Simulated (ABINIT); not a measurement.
# Cs2LiGaF6 (P-3m1): one start, several treatments of the self-energy

How much does the gap of Cs2LiGaF6 (P-3m1) depend on the approximation to the self-energy?

Main program and level: ABINIT 10.8.3; LDA and many-body steps on it, plane waves.

### 1. Starting point

It takes space group P-3m1 (No. 164, trigonal). Conventional cell: a = 6.249 Å, b = 6.249 Å, c = 5.086 Å, α = 90.00°, β = 90.00°, γ = 120.00°. Nearest to Cs lie 12 F at 3.14 to 3.33 Å. Nearest to Li lie 6 F at 2.01 Å. Nearest to Ga lie 6 F at 1.93 Å. Nearest to F lie 1 Ga at 1.93 Å and 1 Li at 2.01 Å and 4 Cs at 3.14 to 3.33 Å. Farther neighbours and most contacts between anions are not listed.

The cell and positions come from the Crystallography Open Database and are kept as given unless a step says otherwise. Spin-orbit coupling is left out unless a step names it.

### 2. Empty states on the mesh, 3×3×2 mesh, 340 bands

This step: ABINIT 10.8.3; DFT, LDA, plane waves, norm-conserving pseudopotentials.

The sums over transitions need many empty states on a uniform mesh; this step solves for them.

File run.abi:

```
acell 3*1.0 Angstrom
rprim 
  6.248999999972 0.000000000007 0.000000000000
  -3.124499999992 5.411792748221 0.000000000000
  0.000000000000 0.000000000000 5.086000000000
ntypat 4
znucl 55 3 31 9
natom 10
typat 1 1 2 3 4 4 4 4 4 4
xred 
  0.333333333333 0.666666666667 0.269900000000
  0.666666666667 0.333333333333 0.730100000000
  0.000000000000 0.000000000000 0.500000000000
  0.000000000000 0.000000000000 0.000000000000
  0.139000000000 0.278000000000 0.761800000000
  0.722000000000 0.861000000000 0.761800000000
  0.139000000000 0.861000000000 0.761800000000
  0.278000000000 0.139000000000 0.238200000000
  0.861000000000 0.722000000000 0.238200000000
  0.861000000000 0.139000000000 0.238200000000
pp_dirpath "pseudos"
pseudos "Cs.upf, Li.upf, Ga.upf, F.upf"
ecut 45
ngkpt 3 3 2
nshiftk 1
shiftk 0 0 0
kptopt 1
chksymbreak 0
iscf -2
irdden 1
istwfk *1
nband 340
nbdbuf 30
tolwfr 1e-09
nstep 60
prtvol 0
indata_prefix "in"
outdata_prefix "out"
tmpdata_prefix "tmp"
```

Run with:

```
OMP_NUM_THREADS=1 mpirun -n 4 abinit run.abi > log
```

Numbers of over 12 decimals in the logs are rounded to 6 here.

What it wrote:

```text
.Version 10.8.3 of ABINIT. v10.8.2 released Aug 2026.

 Symmetries : space group P-3 m 1 (#164); Bravais hP (primitive hexag.)
[... echo of the input left out ...]
== DATASET  1 ==================================================================
-   mpi_nproc: 4, omp_nthreads: 1 (-1 if OMP is not activated)

--- !DatasetInfo
iteration_state: {dtset: 1, }
dimensions: {natom: 10, nkpt: 6, mband: 340, nsppol: 1, nspinor: 1, nspden: 1, mpw: 16782, }
cutoff_energies: {ecut:  45.0, pawecutdg:  -1.0, }
[...]
2.81895    2.81895    2.83304    2.83306    2.84896    2.84896    2.84905    2.85025
   2.87240    2.87242    2.88174    2.88180    2.88995    2.89399    2.89758    2.89765
   2.90004    2.91622    2.94106    2.94462
 prteigrs : prtvol=0 or 1, do not print more k-points.

== END DATASET(S) ==============================================================
================================================================================

 -outvars: echo values of variables after computation  --------
            nband         340
             nkpt           6
          spgroup         164
 [... the other variables as echoed above ...]

 Calculation completed.
```

Run time: 17 min. Hardware: 4 MPI ranks of Intel Xeon Platinum 8559C (Emerald Rapids), shared host; peak memory 1 GiB; 67 min of CPU time.

This step gave:

- gap: 5.993 eV
- k of the valence top: 0, 0, 0
- k of the conduction bottom: 0, 0, 0
- least direct gap: 5.993 eV
- k points computed: 6
- lowest point of the top converged band, above the valence top: 72.4171 eV

On this mesh the gap is 5.993 eV.

The density comes from a self-consistent run that is not shown.

### 3. Screening, 3×3×2 mesh, 151 bands, screening to 141.5 eV

The RPA dielectric matrix is built and inverted for each q.

This step: RPA screening on LDA, plane waves, norm-conserving pseudopotentials.

run.abi, as its differences from that of step 2:

```diff
@@ -28,10 +28,11 @@
 chksymbreak 0
-iscf -2
-irdden 1
 istwfk *1
-nband 340
-nbdbuf 30
-tolwfr 1e-09
-nstep 60
-prtvol 0
+occopt 1
+irdwfk 1
+optdriver 3
+nband 151
+ecuteps 5.2
+inclvkb 2
+awtr 1
+symchi 1
 indata_prefix "in"
```

What it wrote:

```text
.Version 10.8.3 of ABINIT. v10.8.2 released Aug 2026.

 Symmetries : space group P-3 m 1 (#164); Bravais hP (primitive hexag.)
[... echo of the input left out ...]
== DATASET  1 ==================================================================
-   mpi_nproc: 4, omp_nthreads: 1 (-1 if OMP is not activated)

--- !DatasetInfo
iteration_state: {dtset: 1, }
dimensions: {natom: 10, nkpt: 6, mband: 151, nsppol: 1, nspinor: 1, nspden: 1, mpw: 16782, }
cutoff_energies: {ecut:  45.0, pawecutdg:  -1.0, }
electrons: {nelect:   8.40000000E+01, charge:   0.00000000E+00, occopt:   1.00000000E+00, tsmear:   1.00000000E-02, }

 SCREENING: Calculation of the susceptibility and dielectric matrices

 Based on a program developped by R.W. Godby, V. Olevano, G. Onida, and L. Reining.
 Incorporated in ABINIT by V. Olevano, G.-M. Rignanese, and M. Torrent.
.Using double precision arithmetic ; gwpc =  8

[... cell and pseudopotentials left out ...]
--------------------------------------------------------------------------------

 ==== K-mesh for the wavefunctions ====
 Number of points in the irreducible wedge :     6
[... list of points left out ...]
 Together with 12 symmetry operations and time-reversal symmetry
 yields    18 points in the full Brillouin Zone.

 ==== Q-mesh for the screening function ====
 Number of points in the irreducible wedge :     6
[... list of points left out ...]
 Together with 12 symmetry operations and time-reversal symmetry
 yields    18 points in the full Brillouin Zone.

 setmesh: FFT mesh size selected  =    45x   45x   40
          total number of points  =        81000

 vcoul_init : cutoff-mode = AUXILIARY_FUNCTION
 q-points for optical limit:   1
     1)      0.000010    0.000020    0.000030

- screening: taking advantage of time-reversal symmetry
- Maximum band index for partially occupied states nbvw = 42
- Remaining bands to be divided among processors   nbcw = 109
- Number of bands treated by each node ~27

 Number of electrons calculated from density =   84.0000; Expected =   84.0000
 average of density, n =  0.072369
 r_s =    1.4886
 omega_plasma =   25.9497 [eV]

 calculating chi0 at frequencies [eV] :
  1    0.000000E+00    0.000000E+00
  2    0.000000E+00    2.594973E+01

--------------------------------------------------------------------------------
  q-point number  1        q = ( 0.000000, 0.000000, 0.000000) [r.l.u.]
--------------------------------------------------------------------------------
[... chi0 elements left out ...]
 For q-point:  0.000010 0.000020 0.000030
  dielectric constant =   2.1900
  dielectric constant without local fields =   2.4625

  Average fulfillment of the sum rule on Im[epsilon] for q-point    1 :     35.05  [%]
[... wings left out ...]
  q-point number  2        q = ( 0.333333, 0.000000, 0.000000) [r.l.u.]
--------------------------------------------------------------------------------
[... chi0 elements left out ...]
  Average fulfillment of the sum rule on Im[epsilon] for q-point    2 :     41.78  [%]

 [... 4 further q-points ...]
```

The job ended after 6.5 min (4 MPI ranks; peak memory 4.2 GiB; 26 min of CPU time).

Numbers from this step:

- ε∞ with local fields, on this mesh, along the program's q direction: 2.19
- the same without local fields: 2.462
- plasma frequency: 25.95 eV
- plane waves in the screening matrix: 645

Local fields lower ε∞ by 11 %. On a Γ-centred mesh this coarse the value itself is usually too large, while a short band sum pulls it down.

### 4. G0W0, Godby-Needs plasmon pole

The self-energy is evaluated for the states that the input lists, and the levels follow from it, in one-shot runs by the linearised quasiparticle equation.

This step: G0W0 on LDA, plane waves, norm-conserving pseudopotentials.

run.abi, as its differences from that of step 3:

```diff
@@ -31,8 +31,15 @@
 irdwfk 1
-optdriver 3
+optdriver 4
 nband 151
+gwcalctyp 0
+ecutsigx 45
+symsigma 1
+nkptgw 1
+kptgw 
+  0.0000000000 0.0000000000 0.0000000000
+bdgw 
+  40 44
 ecuteps 5.2
-inclvkb 2
-awtr 1
-symchi 1
+irdscr 1
+ppmodel 1
 indata_prefix "in"
```

What it wrote:

```text
.Version 10.8.3 of ABINIT. v10.8.2 released Aug 2026.

 Symmetries : space group P-3 m 1 (#164); Bravais hP (primitive hexag.)
[... echo of the input left out ...]
== DATASET  1 ==================================================================
-   mpi_nproc: 4, omp_nthreads: 1 (-1 if OMP is not activated)

--- !DatasetInfo
iteration_state: {dtset: 1, }
dimensions: {natom: 10, nkpt: 6, mband: 151, nsppol: 1, nspinor: 1, nspden: 1, mpw: 16782, }
cutoff_energies: {ecut:  45.0, pawecutdg:  -1.0, }
electrons: {nelect:   8.40000000E+01, charge:   0.00000000E+00, occopt:   1.00000000E+00, tsmear:   1.00000000E-02, }

 SIGMA: Calculation of the GW corrections

 Based on a program developped by R.W. Godby, V. Olevano, G. Onida, and L. Reining.
 Incorporated in ABINIT by V. Olevano, G.-M. Rignanese, and M. Torrent.
.Using double precision arithmetic ; gwpc =  8

[... cell and pseudopotentials left out ...]
--------------------------------------------------------------------------------

 ==== K-mesh for the wavefunctions ====
 Number of points in the irreducible wedge :     6
[... list of points left out ...]
 Together with 12 symmetry operations and time-reversal symmetry
 yields    18 points in the full Brillouin Zone.

 ==== Q-mesh for screening function ====
 Number of points in the irreducible wedge :     6
[... list of points left out ...]
 Together with 12 symmetry operations and time-reversal symmetry
 yields    18 points in the full Brillouin Zone.

 vcoul_init : cutoff-mode = AUXILIARY_FUNCTION
 q-points for optical limit:   1
     1)      0.000010    0.000020    0.000030
 setmesh: FFT mesh size selected  =    64x   64x   60
          total number of points  =       245760

 Number of electrons calculated from density =   84.0000; Expected =   84.0000
 average of density, n =  0.072369
 r_s =    1.4886
 omega_plasma =   25.9497 [eV]

 === KS Band Gaps ===
  >>>> For spin  1
   Minimum direct gap =   5.9934 [eV], located at k-point      :   0.0000  0.0000  0.0000
   Fundamental gap    =   5.9934 [eV], Top of valence bands at :   0.0000  0.0000  0.0000
                                       Bottom of conduction at :   0.0000  0.0000  0.0000
 SIGMA fundamental parameters:
 PLASMON POLE MODEL  1
 number of plane-waves for SigmaX                16679
 number of plane-waves for SigmaC and W            645
 number of plane-waves for wavefunctions         16679
 number of bands                                   151
 number of independent spin polarizations            1
 number of spinorial components                      1
 number of k-points in IBZ                           6
 number of q-points in IBZ                           6
 number of symmetry operations                      12
 number of k-points in BZ                           18
 number of q-points in BZ                           18
 number of frequencies for dSigma/dE                 9
 frequency step for dSigma/dE [eV]                0.25
 number of omega for Sigma on real axis              0
 max omega for Sigma on real axis  [eV]           0.00
 zcut for avoiding poles [eV]                     0.10

 EPSILON^-1 parameters (SCR file):
 dimension of the eps^-1 matrix on file            645
 dimension of the eps^-1 matrix used               645
 number of plane-waves for wavefunctions         16679
 number of bands                                   151
 number of q-points in IBZ                           6
 number of frequencies                               2
 number of real frequencies                          1
 number of imag frequencies                          1

 matrix elements of self-energy operator (all in [eV])

 Perturbative Calculation

--- !SelfEnergy_ee
iteration_state: {dtset: 1, }
kpoint     : [   0.000,    0.000,    0.000, ]
spin       : 1
KS_gap     :    5.993
QP_gap     :   10.077
Delta_QP_KS:    4.083
data: !SigmaeeData |
     Band     E0 <VxcDFT>   SigX SigC(E0)      Z dSigC/dE  Sig(E)    E-E0       E
       40  -0.751 -22.267 -30.024   5.464   0.798  -0.253 -24.097  -1.830  -2.581
       41  -0.751 -22.267 -30.024   5.464   0.798  -0.253 -24.097  -1.830  -2.581
       42  -0.612 -22.365 -30.250   5.604   0.795  -0.257 -24.180  -1.814  -2.426
       43   5.381 -12.794  -7.850  -2.352   0.876  -0.142 -10.525   2.269   7.650
       44   7.752  -8.880  -4.161  -2.580   0.887  -0.128  -6.983   1.896   9.648

== END DATASET(S) ==============================================================
================================================================================

 -outvars: echo values of variables after computation  --------
           etotal      0.0000000000E+00
            nband         151
             nkpt           6
          spgroup         164
 [... the other variables as echoed above ...]

 Calculation completed.
```

The job ended after 33 s (4 MPI ranks; peak memory 2.5 GiB; 2.2 min of CPU time).

This step gave:

| Property | Result |
| --- | --- |
| G0W0 gap on the points computed | 10.08 eV |
| starting gap on the mesh | 5.993 eV |
| k of the valence top | 0, 0, 0 |
| k of the conduction bottom | 0, 0, 0 |
| Z at the valence top | 0.795 |
| Z at the conduction bottom | 0.876 |
| least direct G0W0 gap on the computed points | 10.08 eV |

The gap on the mesh goes from 5.99 eV to 10.08 eV, a correction of +4.08 eV.

### 5. G0W0, Engel-Farid plasmon pole

run.abi, as its differences from that of step 4:

```diff
@@ -43,3 +43,3 @@
 irdscr 1
-ppmodel 1
+ppmodel 4
 indata_prefix "in"
```

What it wrote:

```text
.Version 10.8.3 of ABINIT. v10.8.2 released Aug 2026.

 Symmetries : space group P-3 m 1 (#164); Bravais hP (primitive hexag.)
[... echo of the input left out ...]
== DATASET  1 ==================================================================
-   mpi_nproc: 4, omp_nthreads: 1 (-1 if OMP is not activated)

--- !DatasetInfo
iteration_state: {dtset: 1, }
dimensions: {natom: 10, nkpt: 6, mband: 151, nsppol: 1, nspinor: 1, nspden: 1, mpw: 16782, }
cutoff_energies: {ecut:  45.0, pawecutdg:  -1.0, }
electrons: {nelect:   8.40000000E+01, charge:   0.00000000E+00, occopt:   1.00000000E+00, tsmear:   1.00000000E-02, }

 SIGMA: Calculation of the GW corrections

 Based on a program developped by R.W. Godby, V. Olevano, G. Onida, and L. Reining.
 Incorporated in ABINIT by V. Olevano, G.-M. Rignanese, and M. Torrent.
.Using double precision arithmetic ; gwpc =  8

[... cell and pseudopotentials left out ...]
--------------------------------------------------------------------------------

 ==== K-mesh for the wavefunctions ====
 Number of points in the irreducible wedge :     6
[... list of points left out ...]
 Together with 12 symmetry operations and time-reversal symmetry
 yields    18 points in the full Brillouin Zone.

 ==== Q-mesh for screening function ====
 Number of points in the irreducible wedge :     6
[... list of points left out ...]
 Together with 12 symmetry operations and time-reversal symmetry
 yields    18 points in the full Brillouin Zone.

 vcoul_init : cutoff-mode = AUXILIARY_FUNCTION
 q-points for optical limit:   1
     1)      0.000010    0.000020    0.000030
 setmesh: FFT mesh size selected  =    64x   64x   60
          total number of points  =       245760

 Number of electrons calculated from density =   84.0000; Expected =   84.0000
[...]
number of q-points in IBZ                           6
 number of symmetry operations                      12
 number of k-points in BZ                           18
 number of q-points in BZ                           18
 number of frequencies for dSigma/dE                 9
 frequency step for dSigma/dE [eV]                0.25
 number of omega for Sigma on real axis              0
 max omega for Sigma on real axis  [eV]           0.00
 zcut for avoiding poles [eV]                     0.10

 EPSILON^-1 parameters (SCR file):
 dimension of the eps^-1 matrix on file            645
 dimension of the eps^-1 matrix used               645
 number of plane-waves for wavefunctions         16679
 number of bands                                   151
 number of q-points in IBZ                           6
 number of frequencies                               2
 number of real frequencies                          1
 number of imag frequencies                          1

 matrix elements of self-energy operator (all in [eV])

 Perturbative Calculation

--- !SelfEnergy_ee
iteration_state: {dtset: 1, }
kpoint     : [   0.000,    0.000,    0.000, ]
spin       : 1
KS_gap     :    5.993
QP_gap     :   10.084
Delta_QP_KS:    4.091
data: !SigmaeeData |
     Band     E0 <VxcDFT>   SigX SigC(E0)      Z dSigC/dE  Sig(E)    E-E0       E
       40  -0.751 -22.267 -30.024   5.499   0.819  -0.220 -24.118  -1.851  -2.601
       41  -0.751 -22.267 -30.024   5.499   0.819  -0.220 -24.118  -1.851  -2.601
       42  -0.612 -22.365 -30.250   5.640   0.817  -0.224 -24.200  -1.834  -2.447
       43   5.381 -12.794  -7.850  -2.402   0.888  -0.127 -10.538   2.257   7.638
       44   7.752  -8.880  -4.161  -2.623   0.896  -0.117  -7.002   1.877   9.629

== END DATASET(S) ==============================================================
================================================================================

 -outvars: echo values of variables after computation  --------
           etotal      0.0000000000E+00
            nband         151
             nkpt           6
          spgroup         164
 [... the other variables as echoed above ...]

 Calculation completed.
```

Wall time 32 s (4 MPI ranks); peak memory 2.3 GiB; 2.1 min of CPU time.

This step gave:

| Property | Result |
| --- | --- |
| G0W0 gap on the points computed | 10.09 eV |
| starting gap on the mesh | 5.993 eV |
| k of the valence top | 0, 0, 0 |
| k of the conduction bottom | 0, 0, 0 |
| Z at the valence top | 0.817 |
| Z at the conduction bottom | 0.888 |
| least direct G0W0 gap on the computed points | 10.09 eV |

Against G0W0 in ABINIT (3×3×2 mesh, 151 bands, screening to 141.5 eV, Godby-Needs plasmon pole), the gap moves by +0.009 eV.

### 6. G0W0, von der Linden-Horsch plasmon pole

run.abi, as its differences from that of step 5:

```diff
@@ -43,3 +43,3 @@
 irdscr 1
-ppmodel 4
+ppmodel 3
 indata_prefix "in"
```

What it wrote:

```text
.Version 10.8.3 of ABINIT. v10.8.2 released Aug 2026.

 Symmetries : space group P-3 m 1 (#164); Bravais hP (primitive hexag.)
[... echo of the input left out ...]
== DATASET  1 ==================================================================
-   mpi_nproc: 4, omp_nthreads: 1 (-1 if OMP is not activated)

--- !DatasetInfo
iteration_state: {dtset: 1, }
dimensions: {natom: 10, nkpt: 6, mband: 151, nsppol: 1, nspinor: 1, nspden: 1, mpw: 16782, }
cutoff_energies: {ecut:  45.0, pawecutdg:  -1.0, }
[...]
42  -0.612 -22.365 -30.250   5.569   0.891  -0.122 -24.430  -2.065  -2.677
       43   5.381 -12.794  -7.850  -2.465   0.928  -0.077 -10.493   2.301   7.682
       44   7.752  -8.880  -4.161  -2.739   0.936  -0.069  -7.027   1.853   9.604

== END DATASET(S) ==============================================================
================================================================================

 -outvars: echo values of variables after computation  --------
           etotal      0.0000000000E+00
            nband         151
             nkpt           6
          spgroup         164
 [... the other variables as echoed above ...]

 Calculation completed.
```

The job ended after 30 s (4 MPI ranks; peak memory 2.3 GiB).

Numbers from this step:

```
G0W0 gap on the points computed              : 10.36 eV
starting gap on the mesh                     : 5.993 eV
k of the valence top                         : 0, 0, 0
k of the conduction bottom                   : 0, 0, 0
least direct G0W0 gap on the computed points : 10.36 eV
```

Against G0W0 in ABINIT (3×3×2 mesh, 151 bands, screening to 141.5 eV, Godby-Needs plasmon pole), the gap moves by +0.283 eV.

(Part 1 of 2 ends here.)

[Paths, hosts, dates, memory and timing lines, banners, echoed tables and standing remarks are left out of the program output.]

[Logs are printed without paths, hosts, clocks, repeated set-up lines and the standing remarks that a program may print on its own settings, such as how far it seeks lower states.]

[Runs of the session that timed out or met a known fault of the program may be left out.]

[Hosts, paths, dates, database ids (printed as entryN), source tags and the programs' standing remarks are cut or masked in the printed files.]

[G0W0 gaps are taken among the corrected bands and points alone; a level outside them can change the order at an edge.]

[Where the unnamed code stands beside ABINIT at settings called matched, ABINIT's density can come from a denser mesh and the files from another edition; pairs whose starting gaps differed by over 0.03 eV were left out, so agreement reads better than it is.]
